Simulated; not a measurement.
# H_i (bond centre, by O) in VO2F (Cc), charge 0

How does the lattice of VO2F (Cc) respond to H_i (bond centre, by O) at charge 0, and which states lie at the filling edge? The model is a cell of 64 host atoms with 1 H put in.

Main program and level: unnamed code; plane-wave PAW DFT, PBEsol and r2SCAN; relaxation and single points of a defect supercell.

Report form: the programs' logs are mostly left out.

## 1. Set-up

The cell holds 65 atoms: 16 V, 32 O, 16 F and 1 H. Cell: a = 10.492 Å, b = 10.492 Å, c = 10.358 Å, α = 119.4°, β = 119.4°, γ = 58.5°. It derives from VO2F (space group Cc). Nearest the centre at fractional (0.547, 0.451, 0.603): H65 at 0.00 Å, V42 at 0.84 Å, O30 at 0.93 Å, O44 at 1.86 Å, O45 at 1.95 Å, F48 at 2.36 Å, O59 at 2.37 Å, V17 at 2.73 Å.

Screening for the image-charge correction: ε∞ = principal values (4.32, 4.78, 6.43), ε0 = principal values (7.47, 17.42, 45.45), from a response run on this crystal (DFPT, PBEsol) at that run's own cell.

The cell's shortest repeat is 10.3 Å.

The total moment is held at 1 μB.

## 2. Relaxation, PBEsol

Each atom starts 0.05 Å or so off its site in a random direction. Forces are taken at one point at (¼, ¼, ¼). The electron count is odd, so at least one spin is unpaired; this run locks the moment at 1 μB.

q0_M1.relax/input.yaml

```yaml
crystal:
  lattice:
    - [9.1549039, -5.12504429, -0.00491974]
    - [9.1549039, 5.12504429, -0.00491974]
    - [-5.82112496, 0.0, 8.56778155]
  atoms:
    - { symbol: V, position: [0.38322631, 0.11783034, 0.39806361] }
    - { symbol: V, position: [0.11783034, 0.38322631, 0.14806361] }
    - { symbol: O, position: [0.24473451, 0.04972783, 0.30481959] }
    - { symbol: O, position: [-0.00486438, 0.51556765, 0.27941629] }
    - { symbol: O, position: [0.04972783, 0.24473451, 0.05481959] }
    - { symbol: O, position: [0.51556765, -0.00486438, 0.02941629] }
    - { symbol: F, position: [0.27176588, 0.30079637, 0.33587651] }
    - { symbol: F, position: [0.30079637, 0.27176588, 0.08587651] }
    - { symbol: V, position: [0.38322631, 0.11783034, 0.89806361] }
    - { symbol: V, position: [0.11783034, 0.38322631, 0.64806361] }
    - { symbol: O, position: [0.24473451, 0.04972783, 0.80481959] }
    - { symbol: O, position: [-0.00486438, 0.51556765, 0.77941629] }
    - { symbol: O, position: [0.04972783, 0.24473451, 0.55481959] }
    - { symbol: O, position: [0.51556765, -0.00486438, 0.52941629] }
    - { symbol: F, position: [0.27176588, 0.30079637, 0.83587651] }
    - { symbol: F, position: [0.30079637, 0.27176588, 0.58587651] }
    - { symbol: V, position: [0.38322631, 0.61783034, 0.39806361] }
    - { symbol: V, position: [0.11783034, 0.88322631, 0.14806361] }
    - { symbol: O, position: [0.24473451, 0.54972783, 0.30481959] }
    - { symbol: O, position: [-0.00486438, 1.01556765, 0.27941629] }
    - { symbol: O, position: [0.04972783, 0.74473451, 0.05481959] }
    - { symbol: O, position: [0.51556765, 0.49513562, 0.02941629] }
    - { symbol: F, position: [0.27176588, 0.80079637, 0.33587651] }
    - { symbol: F, position: [0.30079637, 0.77176588, 0.08587651] }
    - { symbol: V, position: [0.38322631, 0.61783034, 0.89806361] }
    - { symbol: V, position: [0.11783034, 0.88322631, 0.64806361] }
    - { symbol: O, position: [0.24473451, 0.54972783, 0.80481959] }
    - { symbol: O, position: [-0.00486438, 1.01556765, 0.77941629] }
    - { symbol: O, position: [0.04972783, 0.74473451, 0.55481959] }
    - { symbol: O, position: [0.51556765, 0.49513562, 0.52941629] }
    - { symbol: F, position: [0.27176588, 0.80079637, 0.83587651] }
    - { symbol: F, position: [0.30079637, 0.77176588, 0.58587651] }
    - { symbol: V, position: [0.88322631, 0.11783034, 0.39806361] }
    - { symbol: V, position: [0.61783034, 0.38322631, 0.14806361] }
    - { symbol: O, position: [0.74473451, 0.04972783, 0.30481959] }
    - { symbol: O, position: [0.49513562, 0.51556765, 0.27941629] }
    - { symbol: O, position: [0.54972783, 0.24473451, 0.05481959] }
    - { symbol: O, position: [1.01556765, -0.00486438, 0.02941629] }
    - { symbol: F, position: [0.77176588, 0.30079637, 0.33587651] }
    - { symbol: F, position: [0.80079637, 0.27176588, 0.08587651] }
    - { symbol: V, position: [0.88322631, 0.11783034, 0.89806361] }
    - { symbol: V, position: [0.61783034, 0.38322631, 0.64806361] }
    - { symbol: O, position: [0.74473451, 0.04972783, 0.80481959] }
    - { symbol: O, position: [0.49513562, 0.51556765, 0.77941629] }
    - { symbol: O, position: [0.54972783, 0.24473451, 0.55481959] }
    - { symbol: O, position: [1.01556765, -0.00486438, 0.52941629] }
    - { symbol: F, position: [0.77176588, 0.30079637, 0.83587651] }
    - { symbol: F, position: [0.80079637, 0.27176588, 0.58587651] }
    - { symbol: V, position: [0.88322631, 0.61783034, 0.39806361] }
    - { symbol: V, position: [0.61783034, 0.88322631, 0.14806361] }
    - { symbol: O, position: [0.74473451, 0.54972783, 0.30481959] }
    - { symbol: O, position: [0.49513562, 1.01556765, 0.27941629] }
    - { symbol: O, position: [0.54972783, 0.74473451, 0.05481959] }
    - { symbol: O, position: [1.01556765, 0.49513562, 0.02941629] }
    - { symbol: F, position: [0.77176588, 0.80079637, 0.33587651] }
    - { symbol: F, position: [0.80079637, 0.77176588, 0.08587651] }
    - { symbol: V, position: [0.88322631, 0.61783034, 0.89806361] }
    - { symbol: V, position: [0.61783034, 0.88322631, 0.64806361] }
    - { symbol: O, position: [0.74473451, 0.54972783, 0.80481959] }
    - { symbol: O, position: [0.49513562, 1.01556765, 0.77941629] }
    - { symbol: O, position: [0.54972783, 0.74473451, 0.55481959] }
    - { symbol: O, position: [1.01556765, 0.49513562, 0.52941629] }
    - { symbol: F, position: [0.77176588, 0.80079637, 0.83587651] }
    - { symbol: F, position: [0.80079637, 0.77176588, 0.58587651] }
    - { symbol: H, position: [0.546725, 0.450603, 0.603337] }
  host:
    repeats: [2, 2, 2]
    atoms:
      - { symbol: V, position: [0.76645262, 0.23566067, 0.79612723] }
      - { symbol: V, position: [0.23566067, 0.76645262, 0.29612723] }
      # ... 6 more atoms of the perfect host
basis:
  ecutwfc: 420
  xc_grid: 2
hamiltonian:
  xc: pbesol
kpoints:
  mp_grid: { grid: [1, 1, 1], shift: [0.25, 0.25, 0.25] }
magnetization:
  spin_polarized: true
  initial_magnetization: 1
  spin_locking: { lock_magnetization: hard }
scf:
  occupations: { method: fixed }
  max_iter: 100
output:
  forces: true
  charged_corrections:
    epsilon: [[5.36, 0.0, -1.05], [0.0, 4.78, 0.0], [-1.05, 0.0, 5.39]]
    static_epsilon: [[25.77, 0.0, -18.98], [0.0, 17.42, 0.0], [-18.98, 0.0, 27.15]]
    defect_position: [0.546725, 0.450603, 0.603337]
relax:
  f_tol: 0.02
  max_steps: 80
  random_displacement: { amplitude: 0.05, seed: 9354 }
checkpoint:
  write: "../q0_M1.relax.run"
  compress: false
  write_wavefunctions: true
  write_every: 100000
```

Started as:

```bash
$ dft run input.yaml --threads 4 --pin off --max-ram 7536MiB --backend cpu --events-out ev --progress --plain --runs-dir out
```

Elapsed: 8 min, on 4 threads of Intel Xeon Platinum 8223CL at 3.00GHz (Skylake/Cascade Lake), shared host; peak memory 3 GiB; 31 min of CPU time.

Relaxation path (22 of 24):

```
step  energy less that of the first step (eV)  largest force component (eV/Å)
   1                                   0.0000                         83.6356
   2                                 -15.6710                         20.2947
   3                                 -19.2816                         11.9088
   4                                 -21.7380                          5.4851
   5                                 -22.5552                          2.4859
   6                                 -23.0632                          1.7659
   8                                 -23.5891                          0.9636
   9                                 -23.7389                          0.3926
  10                                 -23.8583                          0.6326
  11                                 -23.9293                          0.8189
  12                                 -23.9749                          0.4623
  13                                 -24.0063                          0.4725
  14                                 -24.0330                          0.2904
  15                                 -24.0494                          0.1269
  16                                 -24.0614                          0.1644
  17                                 -24.0679                          0.0915
  19                                 -24.0737                          0.0434
  20                                 -24.0710                          0.0602
  21                                 -24.0747                          0.0537
  22                                 -24.0748                          0.0498
  23                                 -24.0752                          0.0126
  24                                 -24.0752                          0.0125
```

Relaxation step 20 was tried and not accepted.

The atoms that moved most (Å, from the sites as typed, ahead of the random displacement, the mean shift of all atoms taken out):

```
atom      dx      dy      dz  length
 H65   0.254   1.555   0.447   1.638
 F31   0.198  -0.460  -0.447   0.671
 O30  -0.118   0.439   0.426   0.623
 F47   0.179  -0.408  -0.365   0.576
 F48   0.150   0.388  -0.361   0.551
 F32   0.173   0.356  -0.382   0.550
 F23   0.170  -0.360  -0.342   0.525
 F39   0.169  -0.341  -0.312   0.492
```

The largest force component ends at 0.0125 eV/Å, within the tolerance of 0.02 eV/Å. The energy fell by 24.08 eV, counted from the randomly displaced start.

Neighbours of H65 at the end:

```
atom  distance (Å)
 O30         0.995
 F31         1.772
 F32         2.092
 O44         2.268
 V17         2.394
 V42         2.405
 O59         2.834
 O61         2.898
 V26         2.938
```

## 3. Levels and charges at this geometry

Defect states can disperse in a cell of this size, so the energy is taken again at a 2×2×2 shifted mesh, on the relaxed structure. This run also reports how far each state near the gap is spread, and the spin density at the nuclei.

The sampling is now a 2×2×2 shifted mesh.

q0_M1.point/input.yaml

```yaml
crystal:
  checkpoint: "../q0_M1.relax.run"
  host: checkpoint
basis:
  ecutwfc: 420
  xc_grid: 2
hamiltonian:
  xc: pbesol
kpoints:
  mp_grid: { grid: [2, 2, 2], shift: [0.5, 0.5, 0.5] }
magnetization:
  spin_polarized: true
  initial_magnetization: 1
  spin_locking: { lock_magnetization: hard }
scf:
  occupations: { method: fermi_dirac, width: 0.01 }
  max_iter: 100
output:
  forces: true
  eigenvalues: true
  charged_corrections:
    epsilon: [[5.36, 0.0, -1.05], [0.0, 4.78, 0.0], [-1.05, 0.0, 5.39]]
    static_epsilon: [[25.77, 0.0, -18.98], [0.0, 17.42, 0.0], [-18.98, 0.0, 27.15]]
    defect_position: [0.546725, 0.450603, 0.603337]
  eigenstates: { localisation: true }
  populations: true
  efg: {}
checkpoint:
  read: "../q0_M1.relax.run"
  write: "../q0_M1.point.run"
  compress: false
  write_wavefunctions: false
  write_every: 100000
```

Wall time 2.4 min (4 threads); peak memory 5.2 GiB; 8.5 min of CPU time.

Under PBEsol at a 2×2×2 shifted mesh the largest force component on this structure is 0.15 eV/Å, so it isn't at rest in these settings.

From eigenstates.tsv, first k-point; energies on the run's zero. The participation number counts the atoms that a state is spread over, of 65; bands count from 0.

```
spin  band  energy (eV)  occupation  participation  largest share on  share
down   250        3.391        1.00           31.8               O62   0.06
down   251        3.398        1.00           31.2                O6   0.06
down   252        3.443        1.00           25.5               O36   0.10
down   253        3.463        1.00           23.6               O44   0.09
down   254        3.515        1.00           31.8               O46   0.06
down   255        3.560        1.00           33.0               O44   0.05
down   256        5.363        0.00           10.1               V18   0.15
down   257        5.573        0.00           14.0               V58   0.11
down   258        5.629        0.00           13.3               V57   0.11
down   259        5.875        0.00           10.3               V25   0.18
down   260        6.190        0.00           20.3               V42   0.13
  up   251        3.408        1.00           30.5                O6   0.06
  up   252        3.458        1.00           26.2               O36   0.09
  up   253        3.475        1.00           22.6               O28   0.10
  up   254        3.526        1.00           30.9               O46   0.06
  up   255        3.573        1.00           30.8               O44   0.07
  up   256        5.067        1.00           10.5               V34   0.17
  up   257        5.556        0.00           11.8               V33   0.13
  up   258        5.573        0.00           14.0               V58   0.11
  up   259        5.628        0.00           13.4               V57   0.11
  up   260        6.004        0.00            9.9               V42   0.23
  up   261        6.167        0.00           27.1               V18   0.08
```

Under PBEsol at the first k-point of a 2×2×2 shifted mesh, the highest filled state is spin up, spread over 11 of 65 atoms, and the lowest empty one, 0.30 eV above it, is spin down, spread over 10 of 65 atoms.

Löwdin populations of the atoms near the centre, and their excess over far atoms of the same element, which can also hold differences between inequivalent host sites (the log counts sites from 0):

```
atom  distance from the centre (Å)  electrons  excess
 O30                          0.96      6.624   0.189
 V42                          1.01     11.581  -0.010
 H65                          1.64      0.602       -
 O45                          1.91      6.398  -0.037
 O44                          2.06      6.484   0.049
 F48                          2.12      7.474   0.017
 O59                          2.41      6.409  -0.026
 V17                          2.70     11.581  -0.010
```

The largest moments in the atoms' spheres: V34 0.20, V25 0.18, V42 0.11, V17 0.09, V41 0.06, V18 0.06 μB.

Contact couplings A = (2/3) μ0 ge μB gN μN ρs / (2S h), for each element's most abundant magnetic isotope:

```
atom  isotope  distance from the centre (Å)  contact spin density (e/Å³)  A (MHz)
 V34      51V                          4.69                       -0.334    -58.3
 V25      51V                          3.61                       -0.297    -51.8
 V42      51V                          1.01                       -0.191    -33.2
 V17      51V                          2.70                       -0.161    -28.0
 V41      51V                          4.73                       -0.105    -18.3
 V33      51V                          3.99                       -0.104    -18.2
 V18      51V                          6.40                      -0.0947    -16.5
 V26      51V                          4.48                      -0.0810    -14.1
 O22      17O                          4.66                      -0.0913      8.2
 F40      19F                          4.68                      -0.0111     -6.9
```

## 4. Single point on the relaxed structure, r2SCAN

r2SCAN on the same structure is run to see how far the result rests on the functional, though not on the errors that semilocal functionals share; the sampling changes too, to one point at (¼, ¼, ¼), so differences hold both changes. This run also reports how far each state near the gap is spread, and the spin density at the nuclei.

The sampling is now one point at (¼, ¼, ¼).

q0_M1.r2scan/input.yaml, as its differences from q0_M1.point/input.yaml of step 3:

```diff
@@ -4,8 +4,8 @@
 basis:
-  ecutwfc: 420
+  ecutwfc: 500
   xc_grid: 2
 hamiltonian:
-  xc: pbesol
+  xc: r2scan
 kpoints:
-  mp_grid: { grid: [2, 2, 2], shift: [0.5, 0.5, 0.5] }
+  mp_grid: { grid: [1, 1, 1], shift: [0.25, 0.25, 0.25] }
 magnetization:
@@ -28,4 +28,3 @@
 checkpoint:
-  read: "../q0_M1.relax.run"
-  write: "../q0_M1.point.run"
+  write: "../q0_M1.r2scan.run"
   compress: false
```

Elapsed: 1.8 min, on 4 threads; peak memory 3.8 GiB; 7 min of CPU time.

Under r2SCAN at one point at (¼, ¼, ¼) the largest force component on this structure is 0.51 eV/Å, so it isn't at rest in these settings.

Under r2SCAN at one point at (¼, ¼, ¼), the highest filled state is spin up, spread over 9 of 65 atoms, and the lowest empty one, 0.52 eV above it, is spin up, spread over 10 of 65 atoms.

The largest moments in the atoms' spheres: V34 0.24, V25 0.21, V42 0.13, V17 0.11, V18 0.09, V41 0.08 μB.

Contact couplings A = (2/3) μ0 ge μB gN μN ρs / (2S h), for each element's most abundant magnetic isotope:

```
atom  isotope  distance from the centre (Å)  contact spin density (e/Å³)  A (MHz)
 V34      51V                          4.69                       -0.435    -75.8
 V25      51V                          3.61                       -0.371    -64.7
 V42      51V                          1.01                       -0.227    -39.5
 V17      51V                          2.70                       -0.209    -36.5
 V18      51V                          6.40                       -0.161    -28.1
```

## 5. Outcome

| Item | Value |
| --- | --- |
| charge | 0 |
| total moment | 1.00 μB, locked in the input |
| energy gained in the first finished relaxation of this state as set up | 24.08 eV, from the start as set up |
| largest displacement from the places given at the start (PBEsol) | 1.64 Å |
| neighbours of H65 (PBEsol) | O 1.00, F 1.77, F 2.09, O 2.27, V 2.39, V 2.41 Å |
| highest filled state at the first k-point (PBEsol, 2×2×2 shifted mesh) | spin up, spread over 11 of 65 atoms |
| lowest empty state at the first k-point (PBEsol, 2×2×2 shifted mesh) | 0.30 eV above it, spin down, spread over 10 of 65 atoms |
| highest filled state at the first k-point (r2SCAN, one point at (¼, ¼, ¼)) | spin up, spread over 9 of 65 atoms |
| lowest empty state at the first k-point (r2SCAN, one point at (¼, ¼, ¼)) | 0.52 eV above it, spin up, spread over 10 of 65 atoms |

What this shows: At charge 0 the cell relaxes by 24.08 eV from its start (a figure that depends in part on that start) in its first finished relaxation; after the last one (PBEsol) atoms stand up to 1.64 Å from the places given at the start; at the first k-point (PBEsol, 2×2×2 shifted mesh) the highest filled state is spread over 11 of 65 atoms and the lowest empty one lies 0.30 eV above it. The energy fell by 24.075 eV from the randomly displaced start; against the sites as typed, H65 ends farthest off, by 1.64 Å, once the mean shift is taken out. H65 ends 1.64 Å from where it was put, so the defect's name tells the start alone. Under PBEsol at a 2×2×2 shifted mesh the largest force component on this structure is 0.15 eV/Å, so it isn't at rest in these settings. What this leaves open (PBEsol results): PBEsol makes the gap too small and tends to spread out bound carriers; force components of up to 0.15 eV/Å remain in a run at the final settings.

[Logs are printed without paths, hosts, clocks, repeated set-up lines and the standing remarks that a program may print on its own settings, such as how far it seeks lower states.]

[Hosts, paths, dates, database ids (printed as entryN), source tags and the programs' standing remarks are cut or masked in the printed files.]

[A defect's name tells the site on which it was built; relaxed atoms can leave that site.]

[For some hosts the program warned that the k-mesh of the response run may be too coarse for force constants and the static dielectric constant; such warnings are not shown here.]
